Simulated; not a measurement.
# Where H_O puts its levels in the gap of SiO2 (P3_221), part 2 of 2

Aim: at which Fermi levels does H_O in SiO2 (P3_221) change its charge? The model is a cell of 72 host atoms with 1 O taken out and 1 H put in.

Place-levels on PBEsol runs: charge-transition levels and formation energies with image-charge correction and potential alignment at the atomic sites; PAW set soft_1.

So far. Step 3 (place-levels, PBEsol): The host's formation energy from the elements is -2.850 eV per atom; it sets how far the chemical potentials can move.

**3. place-levels, PBEsol (continued)**

Limit set by the element alone; other compounds of these elements are not counted. Chemical potentials from the elements' reference states: Si 0.00 eV, O -4.27 eV, H 0.00 eV. Formation energies (Si-rich), with the Fermi level at the valence top and at the conduction bottom (gap 5.72 eV):

| charge | at valence top (eV) | at conduction bottom (eV) | correction included (eV) |
| --- | --- | --- | --- |
| +2 | -1.25 | 10.20 | 0.27 |
| +1 | -1.25 | 4.47 | 0.33 |
| 0 | 2.46 | 2.46 | 0.00 |
| −1 | 6.24 | 0.52 | 0.45 |

Fermi level (eV), lowest formation energy (eV) and a bar from the least value:
```
     0.00      -1.25 
     0.52      -0.73 ####
     1.04      -0.21 #########
     1.56       0.31 #############
     2.08       0.83 #################
     2.60       1.35 #####################
     3.12       1.88 ##########################
     3.64       2.40 ##############################
     4.16       2.08 ###########################
     4.68       1.56 #######################
     5.20       1.04 ###################
     5.72       0.52 ###############
```

**4. Placing the levels, r2SCAN**

r2SCAN on the same structure is run to see how far the result rests on the functional, though not on the errors that semilocal functionals share; the sampling changes too, to one point at (¼, ¼, ¼), so differences hold both changes.

Contents of qm1.r2scan/input.yaml:

```yaml
crystal:
  checkpoint: "../qm1.relax.run"
  host: checkpoint
total_charge: -1
basis:
  ecutwfc: 500
  xc_grid: 2
hamiltonian:
  xc: r2scan
  pseudopotentials: { kind: paw, paw: { folder: soft_1 } }
kpoints:
  mp_grid: { grid: [1, 1, 1], shift: [0.25, 0.25, 0.25] }
scf:
  occupations: { method: fermi_dirac, width: 0.01 }
  max_iter: 60
output:
  forces: true
  eigenvalues: true
  charged_corrections:
    epsilon: [2.49, 2.49, 2.52]
    static_epsilon: [4.63, 4.63, 4.85]
    defect_position: [0.293754, 0.427321, 0.440657]
checkpoint:
  write: "../qm1.r2scan.run"
  compress: false
  write_wavefunctions: false
  write_every: 100000
```

Elapsed: 29 s, on 4 threads of Arm Neoverse V1, shared host; peak memory 2 GiB; 1.9 min of CPU time.

Contents of levels.r2scan.yaml:

```yaml
host:
  run: host.r2scan.run
  levels_from: { run: edges.r2scan.run }
states: [qm1.r2scan.run, q0_M1.r2scan.run, qp1.r2scan.run, qp2_M1.r2scan.run]
geometry_from:
  qm1.r2scan.run: qm1.relax.run
  q0_M1.r2scan.run: q0_M1.relax.run
  qp1.r2scan.run: qp1.relax.run
  qp2_M1.r2scan.run: qp2_M1.relax_smeared.run
  host.r2scan.run: host.relax.run
chemical_potentials:
  O:
    energy: -565.989614
    dataset: <sha256 of the dataset>
  H:
    energy: -15.945394
    dataset: "<sha256 of the dataset>"
```

Command:

```sh
$ dft place-levels levels.r2scan.yaml -- --threads 4 --pin off --max-ram 7536MiB
```

Output:

```text
Error: geometry_from (host.relax.run): name the neutral relaxation on whose last places the host stands, to 0.0002 Å
```

Run time: 0.05 s. Hardware: 4 threads.

The program refused the input before any cycle.

The program's message: “Error: geometry_from (host.relax.run): name the neutral relaxation on whose last places the host stands, to 0.0002 Å”

**5. What a wrong or other choice does**

The levels are placed again with one choice changed, to see how much they rest on it.

levels.try0.yaml is levels.point.yaml with these lines changed:

```diff
-epsilon: [2.49, 2.49, 2.52]
-static_epsilon: [4.63, 4.63, 4.85]
+epsilon: 500.0
+static_epsilon: 500.0
```

Command:

```sh
$ dft place-levels levels.try0.yaml -- --threads 4 --pin off --max-ram 7536MiB
```

Output:

```text
(+2/+1) 0.089 eV above the valence edge, 5.633 eV under the conduction edge
(+1/0) 3.999 eV above the valence edge, 1.722 eV under the conduction edge; not on the lower envelope
(0/-1) 3.487 eV above the valence edge, 2.235 eV under the conduction edge; not on the lower envelope
[...]
formation energy of charge +2: +2.650 eV with the Fermi level at the valence edge
formation energy of charge +1: +2.739 eV with the Fermi level at the valence edge
formation energy of charge 0: +6.738 eV with the Fermi level at the valence edge
formation energy of charge -1: +10.225 eV with the Fermi level at the valence edge
vertical -1 to 0: no energy, since no alignment is typed
vertical +1 to 0: no energy, since no alignment is typed
vertical +2 to 0: no energy, since no alignment is typed
[...]
[... the lines on each state left out ...]
```

It took 0.49 s on 4 threads of Arm Neoverse V1, shared host.

The change: a very large dielectric constant, which removes the point-charge term and changes the alignment.

Levels in eV above the valence top; the changed ones are not the defect's:

|  | gap (eV) | (+2/+1) | (+1/0) | (0/−1) |
| --- | --- | --- | --- | --- |
| changed | 5.72 | 0.09 | 4.00 | 3.49 |
| as set up | 5.72 | 0.00 | 3.71 | 3.78 |

The largest shift is 0.29 eV, band-filling terms included.

**6. Summary of results**

| Property | Result |
| --- | --- |
| gap of the host | 5.72 eV (PBEsol) |
| level (plus 2/plus 1) | 0.00 eV above the valence top (-0.78 eV above the valence top without the band-filling term) |
| level (plus 1/0) | 3.71 eV above the valence top |
| level (0/minus 1) | 3.78 eV above the valence top |
| lowest of the charges placed, just above the valence top (0.02 eV) | +1 |
| lowest of the charges placed, just below the conduction bottom (0.02 eV) | −1 |
| lowest formation energy at mid-gap of the charges run, O-rich | 5.89 eV |
| lowest formation energy at mid-gap of the charges run, Si-rich | 1.61 eV |

**Reading.** Of the charges placed (−1, 0, +1 and +2), the lowest changes at 3.71 eV (+1/0) and 3.78 eV (0/−1) above the valence top, in a gap of 5.72 eV. Charges below −1 were not placed, so these runs say nothing of levels that involve them. States placed: +2 at 1 μB; +1 at 0 μB; 0 at 1 μB; −1 at 0 μB. Other spin states or structures, where not listed, weren't placed. The program finds carriers beyond a band edge of the host and adds a band-filling term at charge +2 (-0.78 eV); steps to such a charge show no bound level, and a defect level inside a band would be read the same way. At charge −1 the atom put in ends up to 1.6 Å from its starting place, so the name tells the start alone and the levels can join different sites. H is taken at its element; compounds, which aren't counted here, bound the chemical potentials and would shift these formation energies. The program doubts the alignment of potentials for at least one state, a sign that the cell is small. Keep in mind: PBEsol makes the gap too small and tends to spread out bound carriers; where a gas molecule sets a chemical potential or the host's formation energy, its binding is uncorrected.

[Logs are printed without paths, hosts, clocks, repeated set-up lines and the standing remarks that a program may print on its own settings, such as how far it seeks lower states.]

[Hosts, paths, dates, database ids (printed as entryN), source tags and the programs' standing remarks are cut or masked in the printed files.]

[Where a table of states has a column of steps, it counts the stored structures, which are thinned; the runs took as many ionic steps or more.]

[A defect's name tells the site on which it was built; relaxed atoms can leave that site.]

[For some hosts the program warned that the k-mesh of the response run may be too coarse for force constants and the static dielectric constant; such warnings are not shown here.]
